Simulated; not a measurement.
# MgO (Fm-3m):Zr_Mg, thermodynamic levels from a 54-atom cell

Wanted: the transition levels of a substitutional impurity in MgO (Fm-3m), from a cell of 54 host atoms with 1 Mg taken out and 1 Zr put in.

Calculated with an electronic-structure code; place-levels on r2SCAN runs: charge-transition levels and formation energies with image-charge correction and potential alignment at the atomic sites; PAW set soft_1.

Experimental background.

“Electronic structure of alkaline earth and post-transition metal oxides” (2009, arxiv:0908.1581) quotes from earlier work for MgO, rocksalt (bulk crystal): band gap (literature experimental gap) 7.83 eV [Literature value based on experiment; other listed experimental values range from 7.7 to …].

This is a report of a sequence of runs, with most program output left out.

## Step 1: Starting point

The cell holds 54 atoms: 26 Mg, 27 O and 1 Zr. Its edges and angles: a = 8.925 Å, b = 8.925 Å, c = 8.925 Å, α = 60.0°, β = 60.0°, γ = 60.0°. It derives from MgO (space group Fm-3m). Nearest the centre at fractional (0.667, 0.667, 0.333): Zr51 at 0.00 Å, O28 at 2.10 Å, O44 at 2.10 Å, O32 at 2.10 Å, O34 at 2.10 Å, O46 at 2.10 Å, O50 at 2.10 Å, Mg9 at 2.98 Å.

As a file:

```xyz
54
Lattice="0.0000 6.3112 6.3112 6.3112 0.0000 6.3112 6.3112 6.3112 0.0000" Properties=species:S:1:pos:R:3 pbc="T T T"
Mg    0.0000    0.0000    0.0000
O     2.1037    2.1037    2.1037
Mg    2.1037    2.1037    0.0000
O     4.2075    4.2075    2.1037
Mg    4.2075    4.2075    0.0000
O     6.3112    6.3112    2.1037
Mg    2.1037    0.0000    2.1037
O     4.2075    2.1037    4.2075
Mg    4.2075    2.1037    2.1037
O     6.3112    4.2075    4.2075
Mg    6.3112    4.2075    2.1037
O     8.4150    6.3112    4.2075
Mg    4.2075    0.0000    4.2075
O     6.3112    2.1037    6.3112
Mg    6.3112    2.1037    4.2075
O     8.4150    4.2075    6.3112
Mg    8.4150    4.2075    4.2075
O    10.5187    6.3112    6.3112
Mg    0.0000    2.1037    2.1037
O     2.1037    4.2075    4.2075
Mg    2.1037    4.2075    2.1037
O     4.2075    6.3112    4.2075
Mg    4.2075    6.3112    2.1037
O     6.3112    8.4150    4.2075
Mg    2.1037    2.1037    4.2075
O     4.2075    4.2075    6.3112
Mg    4.2075    4.2075    4.2075
O     6.3112    6.3112    6.3112
Mg    6.3112    6.3112    4.2075
O     8.4150    8.4150    6.3112
Mg    4.2075    2.1037    6.3112
O     6.3112    4.2075    8.4150
Mg    6.3112    4.2075    6.3112
O     8.4150    6.3112    8.4150
Mg    8.4150    6.3112    6.3112
O    10.5187    8.4150    8.4150
Mg    0.0000    4.2075    4.2075
O     2.1037    6.3112    6.3112
Mg    2.1037    6.3112    4.2075
O     4.2075    8.4150    6.3112
Mg    4.2075    8.4150    4.2075
O     6.3112   10.5187    6.3112
Mg    2.1037    4.2075    6.3112
O     4.2075    6.3112    8.4150
Mg    4.2075    6.3112    6.3112
O     6.3112    8.4150    8.4150
Mg    6.3112    8.4150    6.3112
O     8.4150   10.5187    8.4150
Mg    4.2075    4.2075    8.4150
O     6.3112    6.3112   10.5187
Zr    6.3112    6.3112    8.4150
O     8.4150    8.4150   10.5187
Mg    8.4150    8.4150    8.4150
O    10.5187   10.5187   10.5187
```

The host's dielectric constants go in as inputs: 3.24 for the electrons alone, 10.37 with the ions, from a response run on this crystal (DFPT, PBEsol) at that run's own cell.

The cell's shortest repeat is 8.9 Å.

## Step 2: What was run first

A transition level is the Fermi level at which two charge states cost the same, so each charge needs its own total energy, at its own relaxed structure.

Each atom starts 0.05 Å or so off its site in a random direction: a symmetric start keeps its symmetry, and would miss off-centre moves and Jahn–Teller distortions. Forces are taken at one point at (¼, ¼, ¼). The cell holds 1 electron more than the neutral one, with a uniform background that keeps it neutral on the whole. The electron count is odd, so at least one spin is unpaired; this run locks the moment at 1 μB.

The sampling was tested on the host first: at the k-points planned (1x1x1 shifted 0.25 0.25 0.25) its energy lies 0.020 eV an atom from the dense-mesh value, under the bound of 0.02 eV set for this test; that bounds the host's error, not the defect's.

One state's input; the others differ in charge, spin, start and seed, and in occupations where the table says so.

qm1_M1.relax/input.yaml reads:

```yaml
crystal:
  lattice:
    - [0.0, 2.10374764, 2.10374764]
    - [2.10374764, 0.0, 2.10374764]
    - [2.10374764, 2.10374764, 0.0]
  atoms:
    - { symbol: Mg, position: [0.0, 0.0, 0.0] }
    - { symbol: O, position: [0.5, 0.5, 0.5] }
  supercell: [3, 3, 3]
  defects: [{ substitution: { at: 50, symbol: Zr } }]
total_charge: -1
basis:
  ecutwfc: 500
  xc_grid: 2
hamiltonian:
  xc: r2scan
  pseudopotentials: { kind: paw, paw: { folder: soft_1 } }
kpoints:
  mp_grid: { grid: [1, 1, 1], shift: [0.25, 0.25, 0.25] }
magnetization:
  spin_polarized: true
  initial_magnetization: 1
  spin_locking: { lock_magnetization: hard }
scf:
  occupations: { method: fixed }
  max_iter: 100
output:
  forces: true
  charged_corrections: { epsilon: 3.24, static_epsilon: 10.37 }
relax:
  f_tol: 0.02
  max_steps: 80
  random_displacement: { amplitude: 0.05, seed: 5551 }
checkpoint:
  write: "../qm1_M1.relax.run"
  compress: false
  write_wavefunctions: true
  write_every: 100000
```

Run with:

```
$ dft run input.yaml --threads 4 --pin off --max-ram 7536MiB --backend cpu --events-out ev --progress --plain --runs-dir out
```

Defect states can disperse in a cell of this size, so the energy is taken again at a 2×2×2 shifted mesh, on the relaxed structure.

The run of this state that the levels use, under r2SCAN:

qm1_M1.point/input.yaml reads:

```yaml
crystal:
  checkpoint: "../qm1_M1.relax.run"
  host: checkpoint
total_charge: -1
basis:
  ecutwfc: 500
  xc_grid: 2
hamiltonian:
  xc: r2scan
  pseudopotentials: { kind: paw, paw: { folder: soft_1 } }
kpoints:
  mp_grid: { grid: [2, 2, 2], shift: [0.5, 0.5, 0.5] }
magnetization:
  spin_polarized: true
  initial_magnetization: 1
  spin_locking: { lock_magnetization: hard }
scf:
  occupations: { method: fermi_dirac, width: 0.01 }
  max_iter: 100
output:
  forces: true
  eigenvalues: true
  charged_corrections:
    epsilon: 3.24
    static_epsilon: 10.37
    defect_position: [0.666667, 0.666667, 0.333333]
  eigenstates: { localisation: true }
  populations: true
  efg: {}
  band_densities: [{ bands: [v1, v1] }, { bands: [c1, c1] }]
  write_density: true
  write_potential: true
  volumetric_format: npy
checkpoint:
  read: "../qm1_M1.relax.run"
  write: "../qm1_M1.point.run"
  compress: false
  write_wavefunctions: false
  write_every: 100000
```

Relaxations under r2SCAN at one point at (¼, ¼, ¼); times on 4 threads of Arm Neoverse V1, shared host:

| charge | moment (μB) | occupations | outcome | steps | largest displacement against the far atoms (Å) | time |
| --- | --- | --- | --- | --- | --- | --- |
| −1 | 1 | fixed | converged | 17 | 0.17 | 11 min |
| 0 | 0 | fixed | converged | 7 | 0.18 | 1.8 min |
| +1 | 1 | fixed | converged | 9 | 0.08 | 6.3 min |
| +2 | 0 | fixed | converged | 6 | 0.08 | 75 s |
| 0 | 2 | fixed | converged | 11 | 0.16 | 5.9 min |

Single points under r2SCAN at a 2×2×2 shifted mesh; times on 4 threads of Arm Neoverse V1, shared host:

| charge | moment (μB) | occupations | outcome | time |
| --- | --- | --- | --- | --- |
| −1 | 1 | fermi-dirac | converged | 6.2 min |
| 0 | 0 | fermi-dirac | converged | 69 s |
| +1 | 1 | fermi-dirac | converged | 2.9 min |
| +2 | 0 | fermi-dirac | converged | 60 s |
| 0 | 2 | fermi-dirac | converged | 2.8 min |

Distances (Å) from Zr51 to the nearest atoms after relaxation with r2SCAN:

| charge | moment (μB) | 1. | 2. | 3. | 4. | 5. | 6. |
| --- | --- | --- | --- | --- | --- | --- | --- |
| −1 | 1 | O 2.20 | O 2.20 | O 2.21 | O 2.21 | O 2.27 | O 2.27 |
| 0 | 0 | O 2.11 | O 2.11 | O 2.26 | O 2.26 | O 2.26 | O 2.26 |
| 0 | 2 | O 2.20 | O 2.20 | O 2.21 | O 2.21 | O 2.26 | O 2.26 |
| +1 | 1 | O 2.10 | O 2.10 | O 2.19 | O 2.19 | O 2.19 | O 2.19 |
| +2 | 0 | O 2.09 | O 2.09 | O 2.09 | O 2.09 | O 2.09 | O 2.09 |

## Step 3: place-levels, r2SCAN

A charged cell interacts with its images and the background, and its potential has another zero than the host's. place-levels removes the first by a point-charge model, screened by the static dielectric constant since the ions have relaxed around the charge, and the second by comparing potentials at atoms far from the defect.

The host is a run of the defect-free crystal in the same cutoffs, grids and k-points, so that basis and sampling errors cancel in part in the differences. The host is run in a cell of 2 atoms on a matching mesh. Its band edges are searched through the zone by a band path, so the gap is smaller than, or equal to, that on the mesh. Chemical potentials are energies per atom of Mg (hcp) and Zr (hcp), run with the same functional and cutoff.

levels.point.yaml reads:

```yaml
host:
  run: host.point.run
states: [qm1_M1.point.run, q0.point.run, qp1_M1.point.run, qp2.point.run, q0_M2.point.run]
geometry_from:
  qm1_M1.point.run: qm1_M1.relax.run
  q0.point.run: q0.relax.run
  qp1_M1.point.run: qp1_M1.relax.run
  qp2.point.run: qp2.relax.run
  q0_M2.point.run: q0_M2.relax.run
chemical_potentials:
  Mg:
    energy: -1926.407918
    dataset: "<sha256 of the dataset>"
  Zr:
    energy: -4195.051571
    dataset: "<sha256 of the dataset>"
epsilon: 3.24
static_epsilon: 10.37
vertical:
  - { from: qm1_M1.point.run, to: qm1_M1.point_neutral.run }
  - { from: qp1_M1.point.run, to: qp1_M1.point_neutral.run }
  - { from: qp2.point.run, to: qp2.point_neutral.run }
```

Run with:

```
$ dft place-levels levels.point.yaml -- --threads 4 --pin off --max-ram 7536MiB
```

The job ended after 0.55 s (4 threads of Arm Neoverse V1, shared host).

Levels between the charges placed, in eV above the valence top:

|  | gap (eV) | (+2/+1) | (+1/0) | (0/−1) |
| --- | --- | --- | --- | --- |
| r2SCAN | 5.68 | 4.15 | 5.11 | 5.68 |

Corrections by state:

| charge | moment (μB) | image terms and alignment (eV) | band filling (eV) | ε used | over the lowest of its charge, as the program ranks them, band filling apart (eV) |
| --- | --- | --- | --- | --- | --- |
| +2 | 0.0 | 1.861 | - | 10.37 | 0.000 |
| +1 | 1.0 | 0.667 | - | 10.37 | 0.000 |
| 0 | 2.0 | 0.000 | - | - | 0.000 |
| −1 | 1.0 | -0.100 | -1.151 | 10.37 | 0.000 |
| 0 | 0.0 | 0.000 | - | - | 0.856 |

The charged structures listed were also run neutral, and place-levels reads from each pair, by the potential or the spins, how wide the charge is by which they differ; that can be the carrier of either run.

| charge | rms radius (Å) | spread where it is widest against the cell (Å) | wide from (Å) | reading |
| --- | --- | --- | --- | --- |
| +2 | 2.6 | 1.50 | 1.26 | wide |
| +1 | 1.9 | 1.11 | 1.26 | narrow |
| −1 | 1.9 | 1.13 | 1.26 | narrow |

The neutral runs of these pairs need not share the spin of the lowest neutral state, and very wide values only mean spread over the cell.

From the program's caveats on the states, each cut to its opening words:

- charge +2: it parts from the run at its places by a charge that spreads by about 1.5 Å along one vector (1.3 Å or more is wide), by its potential at epsilon 3.24, taken [...]
- charge +2, +1 (1 μB), 0 (2 μB), −1 (1 μB), 0: its alignment with the host at atomic sites is doubtful: the cell is too small to show whether the defect's potential has decayed: take a larger one
- charge +1 (1 μB), 0 (2 μB), −1 (1 μB): flagged: stability check not made
- charge −1 (1 μB): a band-filling correction moves a carrier to the host's band edge, which changes its energy by -1.151 eV
- charge −1 (1 μB): the host's ions (past the first shell or, of a walk that freed a part, those that it held) aren't shown at rest: they stand up to 0.041 Å off their sites, 0.68 [...]
- charge −1 (1 μB): its moments are held at its close (magnetization.spin_locking), by a field of 0.188 eV a Bohr magneton, and its energy and levels are of the state that this [...]

The host's formation energy from the elements is -2.963 eV per atom; it sets how far the chemical potentials can move.

Limit set by the element alone; other compounds of these elements are not counted. Chemical potentials from the elements' reference states: Mg 0.00 eV, O -5.93 eV, Zr 0.00 eV. Formation energies (Mg-rich), with the Fermi level at the valence top and at the conduction bottom (gap 5.68 eV):

| charge | at valence top (eV) | at conduction bottom (eV) | correction included (eV) |
| --- | --- | --- | --- |
| +2 | -5.15 | 6.21 | 1.86 |
| +1 | -1.00 | 4.68 | 0.67 |
| 0 | 4.11 | 4.11 | 0.00 |
| −1 | 9.79 | 4.11 | -1.25 |

```
Fermi level (eV)  lowest formation energy (eV)
            0.00                         -5.15
            0.52                         -4.11
            1.03                         -3.08
            1.55                         -2.05
            2.06                         -1.02
            2.58                          0.01
            3.10                          1.05
            3.61                          2.08
            4.13                          3.12
            4.65                          3.65
            5.16                          4.11
            5.68                          4.11
```

Limit set by the element alone; other compounds of these elements are not counted. Chemical potentials from the elements' reference states: O 0.00 eV, Mg -5.93 eV, Zr 0.00 eV. Formation energies (O-rich), with the Fermi level at the valence top and at the conduction bottom (gap 5.68 eV):

| charge | at valence top (eV) | at conduction bottom (eV) | correction included (eV) |
| --- | --- | --- | --- |
| +2 | -11.07 | 0.29 | 1.86 |
| +1 | -6.92 | -1.25 | 0.67 |
| 0 | -1.81 | -1.81 | 0.00 |
| −1 | 3.86 | -1.81 | -1.25 |

Fermi level (eV), lowest formation energy (eV) and a bar from the least value:
```
     0.00     -11.07 
     0.52     -10.04 ###
     1.03      -9.01 #######
     1.55      -7.98 ##########
     2.06      -6.94 #############
     2.58      -5.91 #################
     3.10      -4.87 ####################
     3.61      -3.84 #######################
     4.13      -2.81 ###########################
     4.65      -2.28 #############################
     5.16      -1.81 ##############################
     5.68      -1.81 ##############################
```

## Step 4: Effect of the sampling

The relaxations' own energies give the levels at their sampling, for comparison.

levels.relax_mesh.yaml reads:

```yaml
host:
  run: host.relax.run
states: [qm1_M1.relax.run, q0.relax.run, qp1_M1.relax.run, qp2.relax.run, q0_M2.relax.run]
chemical_potentials:
  Mg:
    energy: -1926.407918
    dataset: "<sha256 of the dataset>"
  Zr:
    energy: -4195.051571
    dataset: "<sha256 of the dataset>"
```

Run with:

```
$ dft place-levels levels.relax_mesh.yaml -- --threads 4 --pin off --max-ram 7536MiB
```

Elapsed: 0.18 s, on 4 threads.

Levels between neighbouring charges, in eV above the valence top:

|  | gap (eV) | (+2/+1) | (+1/0) | (0/−1) |
| --- | --- | --- | --- | --- |
| one point at (¼, ¼, ¼) | 5.66 | 4.10 | 5.05 | 5.70 |
| a 2×2×2 shifted mesh | 5.68 | 4.15 | 5.11 | 5.68 |

Going from one point at (¼, ¼, ¼) to a 2×2×2 shifted mesh moves the levels that carry no band-filling term by up to 0.06 eV and formation energies against the elements by up to 0.11 eV; band-filling terms, which differ between samplings, are in these energies.

## Step 5: Results

```yaml
gap_of_the_host: 5.68 eV (r2SCAN)
level_plus_2_plus_1: 4.15 eV above the valence top
level_plus_1_over_0: 5.11 eV above the valence top
level_0_minus_1: 5.68 eV above the valence top, at the conduction bottom (6.83 eV above the valence top without the band-filling term)
lowest_of_the_charges_placed_just_above_the_valence_top_0p02_ev: +2
lowest_of_the_charges_placed_just_below_the_conduction_bottom_0p02_ev: 0
lowest_formation_energy_at_mid_gap_of_the_charges_run_mg_rich: 0.53 eV
lowest_formation_energy_at_mid_gap_of_the_charges_run_o_rich: -5.39 eV
```

What this shows: Of the charges placed (−1, 0, +1 and +2), the lowest changes at 4.15 eV (+2/+1) and 5.11 eV (+1/0) above the valence top, in a gap of 5.68 eV. (+1/0) lies nearer to a band edge than the share of the finite-size correction in it (0.67 eV), and that correction holds for a localised charge alone. Charges above +2 were not placed, so these runs say nothing of levels that involve them. States placed: +2 at 0 μB; +1 at 1 μB; 0 at 2 μB and 0 μB; −1 at 1 μB. Other spin states or structures, where not listed, weren't placed. The program finds carriers beyond a band edge of the host and adds a band-filling term at charge −1 (-1.15 eV); steps to such a charge show no bound level, and a defect level inside a band would be read the same way. Corrections reach 1.9 eV, so the cell is small for these charges and their levels are rough. Zr is taken at its element; compounds, which aren't counted here, bound the chemical potentials and would shift these formation energies. The lowest formation energy (O-rich) is negative across the gap, so the defect would form by itself: these chemical potentials lie beyond what competing compounds allow, or the host is unstable against it. Going from one point at (¼, ¼, ¼) to a 2×2×2 shifted mesh moves the levels that carry no band-filling term by up to 0.06 eV and formation energies against the elements by up to 0.11 eV; band-filling terms, which differ between samplings, are in these energies. The program doubts the alignment of potentials for at least one state, a sign that the cell is small. Keep in mind: the images are only 8.9 Å apart; r2SCAN makes the gap too small and tends to spread out bound carriers; where a gas molecule sets a chemical potential or the host's formation energy, its binding is uncorrected; force components of up to 1.50 eV/Å remain in a run at the final settings.

Comparison with the measured values:

```
                             quantity  measured           r2SCAN
band gap (least gap of the host) (eV)      7.83  5.68 (-2.15 eV)
```

Measured values from arxiv:0908.1581 (2009).

How well it matches: The band gap is off by -2.15 eV: a clear miss. Local and semilocal functionals usually give gaps below the measured ones. Zero-point and thermal motion shift the measured gap.

[Logs are printed without paths, hosts, clocks, repeated set-up lines and the standing remarks that a program may print on its own settings, such as how far it seeks lower states.]

[Hosts, paths, dates, database ids (printed as entryN), source tags and the programs' standing remarks are cut or masked in the printed files.]

[Where a table of states has a column of steps, it counts the stored structures, which are thinned; the runs took as many ionic steps or more.]

[A defect's name tells the site on which it was built; relaxed atoms can leave that site.]

[For some hosts the program warned that the k-mesh of the response run may be too coarse for force constants and the static dielectric constant; such warnings are not shown here.]
